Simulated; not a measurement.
# The AlP/GaP superlattice along [001]: levels across the interface, part 2 of 3

Aim: core levels and layer-resolved states across the AlP/GaP superlattice along [001].

DFT, LDA, plane-wave PAW, default files, scalar-relativistic.

So far: The structure; Relaxing the atoms.

## (3) Bands by layer

The main run: states along the in-plane path, weighed by the side they lie on, with the projected DOS and the planar potential.

Input file input.yaml:

```yaml
crystal:
  lattice:
    - [3.8540855109, 0.0, 0.0]
    - [0.0, 3.8540855109, 0.0]
    - [0.0, 0.0, 21.4944117843]
  atoms:
    - { symbol: Al, position: [0.0, 0.0, -0.0013174411] }
    - { symbol: P, position: [0.5, 0.0, 0.0615917078] }
    - { symbol: Al, position: [0.5, 0.5, 0.1245529439] }
    - { symbol: P, position: [0.0, 0.5, 0.187524078] }
    - { symbol: Al, position: [0.0, 0.0, 0.2504952122] }
    - { symbol: P, position: [0.5, 0.0, 0.3134564483] }
    - { symbol: Al, position: [0.5, 0.5, 0.3763655972] }
    - { symbol: P, position: [0.0, 0.5, 0.4390752767] }
    - { symbol: Ga, position: [0.0, 0.0, 0.5013880854] }
    - { symbol: P, position: [0.5, 0.0, 0.5634678086] }
    - { symbol: Ga, position: [0.5, 0.5, 0.625486503] }
    - { symbol: P, position: [0.0, 0.5, 0.687524078] }
    - { symbol: Ga, position: [0.0, 0.0, 0.7495616531] }
    - { symbol: P, position: [0.5, 0.0, 0.8115803475] }
    - { symbol: Ga, position: [0.5, 0.5, 0.8736600706] }
    - { symbol: P, position: [0.0, 0.5, 0.9359728794] }
kpoints:
  mp_grid: { grid: [6, 6, 2] }
scf:
  occupations: { method: fermi_dirac, width: 0.02 }
  n_extra_bands: 17
hamiltonian:
  xc: lda
  pseudopotentials: { kind: paw }
output:
  forces: true
  stress: true
  write_potential: true
  volumetric_format: []
  dos:
    projected: true
    de: 0.05
    e_range: [-30, 12]
    nscf_kmesh: { grid: [10, 10, 2] }
    method: { smearing: { sigma: 0.1, scheme: gaussian } }
  eigenstates:
    kpoints:
      - [0.5, 0.5, 0.0]
      - [0.46428571, 0.46428571, 0.0]
      - [0.42857143, 0.42857143, 0.0]
      - [0.39285714, 0.39285714, 0.0]
      - [0.35714286, 0.35714286, 0.0]
      - [0.32142857, 0.32142857, 0.0]
      # [... 26 more points ...]
      - [0.5, 0.4, 0.0]
      - [0.5, 0.45, 0.0]
    e_range: [-8.0, 6.0]
    unfold:
      supercell_matrix: [[1, 0, 0], [0, 1, 0], [0, 0, 1]]
      layers: { axis: 3, edges: [0.12752, 0.31002, 0.62753, 0.81002] }
```

On the command line:

```sh
$ dft run input.yaml --threads 4 --pin off --max-ram 11264MiB --backend cpu --events-out ev --progress --plain --runs-dir out
```

Numbers of over 12 decimals in the logs are rounded to 6 here.

The log of the run:

```text
[...]
Crystal: 16 atoms, lattice volume = 319.277 Å³
Basis set: ecut = 420 eV, 6271 PW (Γ)
Bands: 69, of which v1, the nominal top of the filled ones, is band 52 counted from 1 (51 counted from 0)
Symmetry: 8 space group operations
[...]
k-points: 20 of 72
[...]
SCF iter   1: F=—  HF=-22695.200572 eV  |F-HF|=—  |Δ(HF+E_count)|=         —  Δρ=5.63e-3  dr2=9.79e-2  ethr=1.77e-3  ⟨swp⟩=8.6  Hψ=6528  notcnv=0  defer=30
[...]
SCF iter   7: F=-22695.174741 eV  HF=-22695.174741 eV  |F-HF|=1.67e-8  |Δ(HF+E_count)|=   2.99e-7  Δρ=3.28e-6  dr2=3.37e-8  ethr=9.62e-11  ⟨swp⟩=18.6  Hψ=11420  notcnv=0
SCF 1 converged in 7 iterations: F = -22695.174741 eV  dr2 = 3.37e-8
[...]
NSCF: frozen V_eff on 42 k-points
[...]
SCF converged after 7 iterations
Free energy (F): -22695.174741 eV
[...]
Internal energy: -22695.174741 eV  (E = F + TS)
E sigma→0 (E₀):  -22695.174741 eV
Fermi energy:    6.713412 eV
[...]
--- Forces (eV/Å), atoms counted from 1 ---
  atom   1  Al     0.00000000     0.00000000    -0.00088081
  atom   2  P      0.00000000     0.00000000    -0.00053244
  atom   3  Al     0.00000000     0.00000000     0.00065322
  atom   4  P     -0.00000000     0.00000000     0.00000000
  atom   5  Al     0.00000000     0.00000000    -0.00065322
  atom   6  P      0.00000000     0.00000000     0.00053244
  atom   7  Al     0.00000000     0.00000000     0.00088081
  atom   8  P      0.00000000     0.00000000     0.00032587
  atom   9  Ga     0.00000000     0.00000000    -0.00049781
  atom  10  P      0.00000000     0.00000000     0.00027487
  atom  11  Ga     0.00000000     0.00000000    -0.00027491
  atom  12  P      0.00000000     0.00000000     0.00000000
  atom  13  Ga    -0.00000000     0.00000000     0.00027491
  atom  14  P     -0.00000000     0.00000000    -0.00027487
  atom  15  Ga     0.00000000     0.00000000     0.00049781
  atom  16  P     -0.00000000     0.00000000    -0.00032587
  max |Σ_I F_I| component: 5.00e-27 eV/Å
--- Stress (GPa, compression-positive) ---
       -0.858792       0.000000      -0.000000
        0.000000      -0.858792       0.000000
       -0.000000       0.000000      -0.003936
  P = ⅓ Tr σ = -0.5738 GPa (-5.738 kbar)
--- Band table (eV; the first three rows and the last of 20) ---
  k-point 0: bands = [... 48 lower, 5.4390, 6.0724, 6.0724, 6.1176, 7.3245, 7.5961, 7.6934, 7.9773, ... 13 higher]
  k-point 1: bands = [... 48 lower, 5.7071, 5.8367, 6.0031, 6.0031, 7.3150, 7.6178, 7.8028, 7.8692, ... 13 higher]
  k-point 2: bands = [... 48 lower, 5.4536, 5.6892, 5.7592, 5.9768, 7.8027, 8.1646, 8.1937, 8.7698, ... 13 higher]
  k-point 19: bands = [... 48 lower, 3.4764, 3.4764, 3.4853, 3.5170, 7.5965, 7.6685, 7.9775, 8.0119, ... 13 higher]
```

Wall time 25 s (4 threads of Intel Xeon 6975P-C (Granite Rapids), shared host); peak memory 1.2 GiB.

This step gave:

```
pressure                                       : -0.5738 GPa
gap on the k-mesh                              : 1.197 eV
zero of energy                                 : valence-band maximum
share of occupied states in no projected shell : 0.0041 of the occupied states in the window
```

A(k,E), total over k along the path and E. Zero: valence-band maximum.

Ten even steps from '0' (0.1 eV⁻¹) to '9' (13.7 eV⁻¹), each cell a mean:
```
00223313665365554121111001332323400
44223565236522222421001234434210144
42234320112452124432345432244322124
24432111000234543134432112100465642
21221100000023333210000110000002212
21100000000001210000000000000000022
00000000000000000000000000000000000
00000000000001210000000000000000000
00000000012343234432100000000000000
00000001433234444334545542100000000
00000145324532321335568789842000000
00014752222145455443442232466640000
44586234334645555532011223454368744
98953210335532223332222100027534679
65212346463012221121100122211465566
12344444400210001213121000000002221
00000221021000000020211000000000000
00012212200001110002011122222100000
33433221111111111121322311222344433
11011111100000000001112233332220011
12322211111111111111122222222234421
32100000000000000000000000000000023
```
Columns: k along the path (Å⁻¹) from 0 to 2.78; rows upwards: E (eV) from -7.10 to 3.96.

A(k,E), AlP middle over k along the path and E. Zero: valence-band maximum.

Values in eV⁻¹, 12 rows by 16 columns, each cell a mean:
```
0.62 0.74 0.95 1.23 1.20 1.15 1.18 0.97 0.71 0.35 0.50 0.95 1.07 0.70 0.57 0.65
0.86 0.84 0.84 0.31 0.41 0.83 0.77 0.84 0.61 0.97 0.86 0.48 0.60 1.03 0.85 0.85
0.79 0.71 0.29 0.06 0.03 0.45 0.69 0.58 0.38 0.12 0.13 0.14 0.04 0.23 0.73 0.80
0.12 0.05 0.03 0.02 0.03 0.06 0.20 0.10 0.04 0.03 0.03 0.03 0.02 0.03 0.04 0.11
0.03 0.02 0.03 0.05 0.24 0.52 0.54 0.53 0.42 0.19 0.08 0.07 0.04 0.03 0.02 0.03
0.04 0.05 0.24 0.85 0.99 1.13 1.18 1.01 1.08 1.43 1.67 1.57 0.78 0.15 0.05 0.04
0.54 1.14 1.32 0.99 0.93 1.24 1.59 1.49 1.05 0.76 0.63 0.90 1.37 1.33 1.01 0.52
2.02 1.17 0.74 0.82 1.22 0.74 0.53 0.66 0.76 0.54 0.38 0.34 0.69 1.35 1.45 2.02
0.49 0.72 0.93 0.99 0.46 0.41 0.18 0.37 0.47 0.53 0.33 0.08 0.07 0.14 0.50 0.46
0.20 0.64 0.90 0.72 0.53 0.39 0.40 0.39 0.52 0.52 0.53 0.64 0.67 0.75 0.41 0.19
1.30 0.87 0.42 0.23 0.17 0.11 0.08 0.11 0.26 0.58 0.90 0.94 0.88 0.85 1.19 1.32
0.04 0.03 0.02 0.02 0.03 0.04 0.05 0.05 0.03 0.04 0.07 0.10 0.08 0.04 0.03 0.04
```
Columns: k along the path (Å⁻¹) from 0 to 2.78; rows upwards: E (eV) from -7.10 to 3.96.

A(k,E), GaP middle over k along the path and E. Zero: valence-band maximum.

Ten even steps from '_' (0.02 eV⁻¹) to '@' (2.45 eV⁻¹), each cell a mean:
```
____::------..--++@@++--**++++++++..::______________..::::--::--==____
====::--==++**==::::@@**::::::::::==..________....::==::++::..__..====
==--::--==::..__....::++**::..::++++--::::----====--::======--::..--==
::==++==::......______--==++++++--::--++++++--::..--..____--++****==::
::..........____________::======--::..________....____________......::
....________________________..____________________________________....
______________________________________________________________________
__________________________..--::..____________________________________
__________________::--++**++--++++++++--::..__________________________
______________::==----..::--------::--==++++++**++--..________________
__________..====--::--==::::--::..::::====**##**##@@%%++::____________
______..==##==::::::....==++==++++------==--::::::::==++++##--________
----==%%**::--==----==**--========++----......::::::==++----**%%**----
@@@@@@++--::..__----==++++==----==----::::::::..______::##----==**##@@
%%**::....::==++==##==....::::::....::::..____..::::::....****==++##%%
..::==++++======++____::..______..::..--..::..______________..----::..
____________::..__....______________::__::____________________________
__________........____________________::__::..__......________________
________::::....__......................::__..::______..______________
______--::::........__________________..::::..::==========++--________
--++##======----::::::::..........::::::--==**++++++++++++++##@@%%++--
**++--....______________________________________________________..++**
```
Columns: k along the path (Å⁻¹) from 0 to 2.78; rows upwards: E (eV) from -7.10 to 3.96.

Peaks of A(k,E) at the labelled points: for each region the eleven nearest the zero at most, each over 6 % of that point's highest, less those above the energy where the solved bands run out; weight and spread sum the levels within three half widths or 0.3 eV, so near peaks share levels. Peaks of the spectral function, the first 40 of 87 rows:

```csv
point,weight on,E (eV),A (1/eV),weight near the peak,rms spread of levels (eV)
M,total,-3.56,9.564,4,0.119
M,total,-3.32,10.92,8,0.211
M,total,-3.04,23.4,10,0.137
M,total,-2.98,23.09,8,0.054
M,total,-2.5,16.69,4,0.003
M,total,1.34,7.76,2,0.02
M,total,1.94,8.451,2,0
M,total,2.56,12.18,4,0.059
M,total,3.16,16.02,4,0.006
M,AlP middle,-5.44,2.853,1.436,0.103
M,AlP middle,-3.56,1.759,0.58,0.113
M,AlP middle,-3.32,1.327,1.231,0.225
M,AlP middle,-2.96,4.316,1.47,0.057
M,AlP middle,-2.5,3.552,0.858,0.003
M,AlP middle,1.34,2.11,0.548,0.019
M,AlP middle,1.94,1.389,0.324,0
M,AlP middle,2.56,2.119,0.657,0.054
M,AlP middle,3.16,3.079,0.767,0.006
M,GaP middle,-6.68,3.944,1.46,0.057
M,GaP middle,-3.56,1.728,0.905,0.116
M,GaP middle,-3.32,2.775,1.717,0.196
M,GaP middle,-3.04,4.415,1.998,0.148
M,GaP middle,-2.5,2.529,0.599,0.003
M,GaP middle,1.34,0.809,0.201,0.019
M,GaP middle,1.94,1.641,0.393,0
M,GaP middle,2.58,2.569,0.778,0.047
M,GaP middle,3.14,2.899,0.721,0.006
Γ,total,-2.62,9.419,6,0.136
Γ,total,-2.34,16.44,6,0.136
Γ,total,-1.66,16.92,6,0.121
Γ,total,-1.4,9.723,6,0.121
Γ,total,-0.7,14.08,4,0.033
Γ,total,-0.02,11.49,3,0.021
Γ,total,1.22,4.773,2,0.136
Γ,total,1.56,6.632,2,0.049
Γ,total,1.86,5.445,4,0.238
Γ,total,2.16,10.21,5,0.189
Γ,total,2.44,7.016,5,0.158
Γ,AlP middle,-2.62,0.788,1.069,0.093
Γ,AlP middle,-2.32,3.83,0.952,0.008
```

The DOS has structure finer than the step of the table below, so its rows give means over 1 eV, whole bins alone (the curve runs from -16.4 to 3.67 eV). Peaks (eV: height): total -14.5: 147; P 3p -5.4: 5.60, -3.5: 5.88, -2.1: 8.94, -1.5: 9.51; P 3s -14.6: 1.14, -9.9: 6.23, -9.5: 6.62, 2.9: 1.48; Ga 4p -9.5: 1.66, -2.1: 1.88, -1.5: 1.69, 2.8: 1.83; Al 3p -9.6: 1.72, -2.1: 1.85, 2.9: 2.09, 3.4: 2.29.

DOS against E, zero at the valence-band maximum; means over each step; 7 of 8 lines; values in states/eV/cell:

```csv
E (eV),total,P 3p,P 3s,Ga 4p,Al 3p,Ga 4s,Al 3s
-15,20.7,0.0945,0.206,0.0427,0.00518,0.0103,0.00159
-14,19.3,0.0740,0.0278,0.00866,0.00193,0.00191,4.0e-4
-13,0.00312,3.3e-5,0.00151,1.1e-4,6.0e-5,0.00126,1.1e-4
-12,1.31,0.0417,0.593,0.152,0.0630,0.317,0.123
-11,4.24,0.178,2.02,0.528,0.513,0.513,0.413
-10,9.14,0.232,5.26,1.12,1.39,0.511,0.438
-9,1.31,0.00862,0.839,0.249,0.150,0.0151,0.0119
-8,0,0,0,0,0,0,0
-7,0.628,0.280,0.0182,0.0281,0.00650,0.286,0.00299
-6,6.02,2.79,0.341,0.450,0.226,1.72,0.434
-5,5.67,2.99,0.432,0.213,0.398,0.354,1.23
-4,4.98,2.86,0.322,0.704,0.576,0.210,0.264
-3,9.28,5.69,0.271,1.45,1.29,0.219,0.268
-2,12.2,8.21,0.182,1.66,1.66,0.149,0.175
-1,8.19,6.14,0.0640,0.984,0.773,0.0519,0.0497
0,1.07,0.881,0.00407,0.113,0.0435,0.00251,0.00377
1,0.168,0.00950,0.0368,0.0213,0.0702,0.00570,0.00395
2,3.76,0.607,0.569,0.615,0.790,0.412,0.226
3,11.0,2.33,1.32,1.51,1.87,1.25,1.03
```

Sums over each group's atoms; a table of it gives point samples, which can step over narrow peaks. Table of DOS of the group by E, zero at the valence-band maximum; 7 of 16 lines; values in states/eV:

```csv
E (eV),other atoms: P 3p,other atoms: P 3s,other atoms: Ga 4p,other atoms: Al 3p,AlP middle: P 3p,GaP middle: P 3p,other atoms: Ga 4s
-13,0,0,0,0,0,0,0
-12,0.0292,0.506,0.114,0.0382,7.2e-4,0.0125,0.309
-11,0.146,1.52,0.431,0.387,0.0183,0.0300,0.426
-10,0.205,4.28,0.929,1.11,0.0273,0.0428,0.404
-9,3.4e-5,0.0101,0.00331,0.00148,2.7e-6,2.4e-6,4.5e-5
-8,0,0,0,0,0,0,0
-7,0.00407,0,8.0e-6,5.0e-6,2.3e-6,0.00145,0.00464
-6,2.26,0.299,0.389,0.223,0.0540,0.322,1.45
-5,2.11,0.375,0.170,0.294,0.468,0.161,0.220
-4,1.21,0.152,0.320,0.244,0.200,0.218,0.101
-3,4.06,0.201,1.09,0.887,0.647,0.693,0.180
-2,5.94,0.118,1.25,1.22,1.09,0.907,0.0891
-1,5.15,0.0444,0.796,0.632,0.936,0.764,0.0336
0,0.385,0.00141,0.0415,0.0162,0.0227,0.112,0.00105
1,2.2e-4,0.00194,7.4e-4,0.00418,0,2.3e-5,3.2e-4
2,0.410,0.437,0.435,0.619,0.0476,0.0710,0.342
3,1.79,1.04,1.16,1.30,0.185,0.446,1.07
```

Simulated valence spectra by photon energy, shown to 13 eV, since a deeper line would dwarf them at some energies; the 100 % can be that line's tail at the edge; this run's widths, added to any smearing of the DOS itself: Gaussian 0.15 eV, Lorentzian 0.05 eV plus 0.08 an eV of depth. Intensity against binding energy, zero at the valence-band maximum; values in % of the maximum within 13 eV:

```csv
binding energy (eV),21.2 eV,40.8 eV,100 eV,1486.7 eV,8047.8 eV
-1.0,1.33,1.76,2.16,1.79,0.813
-0.5,2.05,2.39,2.76,2.18,0.993
0.0,10.5,8.61,8.91,5.34,1.89
0.5,36.7,28.1,27.4,15.1,4.97
1.0,79.3,61.7,57.6,31.6,11.0
1.5,98.0,79.2,71.1,40.9,16.6
2.0,95.9,80.1,69.6,42.6,19.6
2.5,90.0,78.1,65.6,43.5,23.3
3.0,69.4,63.4,51.6,38.2,24.1
3.5,62.3,58.9,47.2,36.7,24.4
4.0,34.2,37.4,28.9,26.1,20.7
4.5,25.2,35.3,25.2,26.7,25.1
5.0,35.1,50.9,34.5,36.7,34.9
5.5,41.7,59.9,40.5,44.9,46.6
6.0,29.5,42.8,31.3,43.1,57.8
6.5,22.1,33.0,25.6,38.1,54.9
7.0,7.34,13.8,12.4,16.4,18.7
7.5,3.83,10.3,10.1,12.5,10.8
8.0,3.17,11.7,11.0,14.0,11.0
8.5,3.81,17.3,14.2,19.8,16.1
9.0,7.07,35.2,23.1,37.3,33.6
9.5,15.6,80.3,44.3,80.5,78.7
10.0,19.1,99.6,54.6,99.8,99.8
10.5,15.7,82.8,50.3,86.6,84.7
11.0,9.93,61.5,45.0,69.3,62.7
11.5,-,45.9,44.4,58.5,45.1
12.0,-,35.2,49.9,54.1,30.2
12.5,-,31.7,66.4,60.3,19.0
```

Maxima picked by a test of local sharpness, so broad peaks and shoulders can be missing; peaks within 0.45 eV of a curve's cut are left out. Valence peaks, by row:

```csv
photon energy (eV),binding energy (eV),height (% of the maximum within 13 eV),main shell,its share (%)
21.2,9.954,19.17,P 3s,39.72
21.2,5.354,43.92,P 3p,76.97
21.2,3.454,62.82,P 3p,76.37
21.2,2.154,99.1,P 3p,80.95
21.2,1.554,100,P 3p,83.48
40.8,14.5,230.5,Ga 3d,97.58
40.8,9.954,100,P 3s,77.48
40.8,5.354,63.11,P 3p,38.84
40.8,3.454,59.21,P 3p,58.74
40.8,2.204,84.24,P 3p,68.55
40.8,1.604,81.34,P 3p,74.14
100,14.5,703.9,Ga 3d,99.62
100,10,54.72,P 3s,55.98
100,6.154,31.66,P 3p,54.11
100,5.354,42.2,P 3p,59.62
100,2.154,72.15,P 3p,82.72
100,1.554,72.54,P 3p,85.63
1487,14.5,556.8,Ga 3d,99.1
1487,9.954,100,P 3s,72.89
1487,6.254,46.52,Ga 4s,53.49
1487,5.404,45.58,Al 3s,27.25
1487,3.504,36.79,P 3p,38.23
1487,2.204,45.6,P 3p,51.5
1487,1.604,42.06,P 3p,58.31
8048,14.5,50.1,Ga 3d,88.92
8048,9.954,100,P 3s,80.36
8048,6.254,67.11,Ga 4s,81.56
8048,3.554,24.53,Ga 4s,35.18
8048,3.104,24.43,Ga 4s,35.88
```

The planar mean, electrostatic potential oscillates, so the rows of the table below give means over windows of 1 Å about each position, cut where the curve ends. Its maxima inside the range that stand out by 2 % of the span (Å: eV): 2.7: -1.45, 5.4: -1.45, 8.1: -1.45, 10.3: -2.35, 13.9: -2.38, 15.7: -2.38, 19.3: -2.35. Its minima: 1.3: -5.98, 4.0: -5.98, 6.7: -5.98, 9.4: -5.94, 12.1: -5.93, 14.8: -5.93, 17.5: -5.93, 20.2: -5.94.

From the valence-band maximum. Table of planar mean, electrostatic potential by z; means over each step:

```csv
z (Å),"planar mean, electrostatic potential (eV)"
0,-1.72
1,-4.45
2,-3.05
3,-1.97
4,-5.05
5,-2.09
6,-2.82
7,-4.64
8,-1.71
9,-4.04
10,-3.64
11,-2.47
12,-4.96
13,-2.78
14,-3.02
15,-4.76
16,-2.43
17,-4.09
18,-3.71
19,-2.45
20,-4.94
21,-2.51
```

[end of part 2 of 3]

[Logs are printed without paths, hosts, clocks, repeated set-up lines and the standing remarks that a program may print on its own settings, such as how far it seeks lower states.]

[Hosts, paths, dates, database ids (printed as entryN), source tags and the programs' standing remarks are cut or masked in the printed files.]

[Maps of the electrostatic potential energy from the program leave out the sawtooth potential of an applied field or a dipole correction, so their vacuum need not be flat; work functions include it.]
